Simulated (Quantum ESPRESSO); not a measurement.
Computed results, one entry a study. Some values are withheld and marked by numbers in brackets.

## GaAs (F-43m): zone-centre phonons

Symmetry: F-43m, No. 216, cubic system. Conventional cell: a = 5.601 Å, b = 5.601 Å, c = 5.601 Å, α = 90.00°, β = 90.00°, γ = 90.00°. Nearest to Ga lie 4 As at 2.43 Å. Nearest to As lie 4 Ga at 2.43 Å. Farther neighbours are not listed.

```xyz
2
Lattice="-2.8007 0.0000 2.8007 0.0000 2.8007 2.8007 -2.8007 2.8007 0.0000" Properties=species:S:1:pos:R:3 pbc="T T T"
Ga    0.0000    0.0000    0.0000
As   -1.4004    1.4004    1.4004
```

```yaml
method: DFT LDA, scalar-relativistic, plane waves, PseudoDojo norm-conserving pseudopotentials
program: Quantum ESPRESSO 7.5
settings_of_one_run: cutoff 88 Ry, 8×8×8 k-mesh, fixed occupations, response threshold 1.00e-18, field response on, q point (0, 0, 0)
notes: These are harmonic frequencies at zero temperature: anharmonic shifts and linewidths and thermal expansion are left out.
space_group_after_relaxation: F-43m
volume_per_atom: 22.0 Å³
gap_on_the_k_mesh: 1.03 eV
highest_optical_zone_centre_mode_no_lo_to_term: 269.0 cm⁻¹
highest_mode_moved_by_the_lo_to_term: [1]
mean_high_frequency_dielectric_constant: 13.9
largest_born_charge_in_size_third_of_the_trace: 2.06 e
mean_static_dielectric_constant: 15.7
imaginary_optical_modes_at_the_zone_centre_no_q_mesh_in_this_session: none
```

Q: Give the missing entries.

[1] highest mode moved by the LO-TO term (GaAs): 286.0 cm⁻¹. Along the directions run, the highest mode that the macroscopic field moves lies at 286 cm⁻¹.

Measured cost of this study's runs, whether or not they are used above (LDA, GaAs, 2 atoms), on shared hosts:

| program | run | k-mesh | cutoff | hardware | runs | wall time |
| --- | --- | --- | --- | --- | --- | --- |
| Quantum ESPRESSO's pw.x | SCF | 6×6×6 | 88 Ry | 4 MPI ranks of Arm Neoverse V2 | 1 | 6.8 s |
| Quantum ESPRESSO's pw.x | cell relaxation | 8×8×8 | 106 Ry | 4 MPI ranks of Arm Neoverse V2 | 1 | 2 min |
| Quantum ESPRESSO's pw.x | SCF | 8×8×8 | 88 Ry | 4 MPI ranks of Arm Neoverse V2 | 3 | 18 to 19 s each |
| Quantum ESPRESSO's ph.x | phonons by linear response | 8×8×8 | 88 Ry | 4 MPI ranks of Arm Neoverse V2 | 3 | 9.6 to 9.9 min each |
| Quantum ESPRESSO's dynmat.x | zone-centre modes, IR and Raman | 8×8×8 | 88 Ry | 1 thread of Arm Neoverse V2 | 3 | 0.47 to 0.48 s each |
| Quantum ESPRESSO's dynmat.x | zone-centre modes, IR and Raman (altered settings) | 8×8×8 | 88 Ry | 1 thread of Arm Neoverse V2 | 1 | 0.47 s |

Each time is that of one step. Some steps read the files of earlier runs, which need not all be listed here.

[Host names and launcher messages were left out of these logs when they were recorded.]

[Logs are printed without paths, hosts, clocks, repeated set-up lines and the standing remarks that a program may print on its own settings, such as how far it seeks lower states.]

[Hosts, paths, dates, database ids (printed as entryN), source tags and the programs' standing remarks are cut or masked in the printed files.]
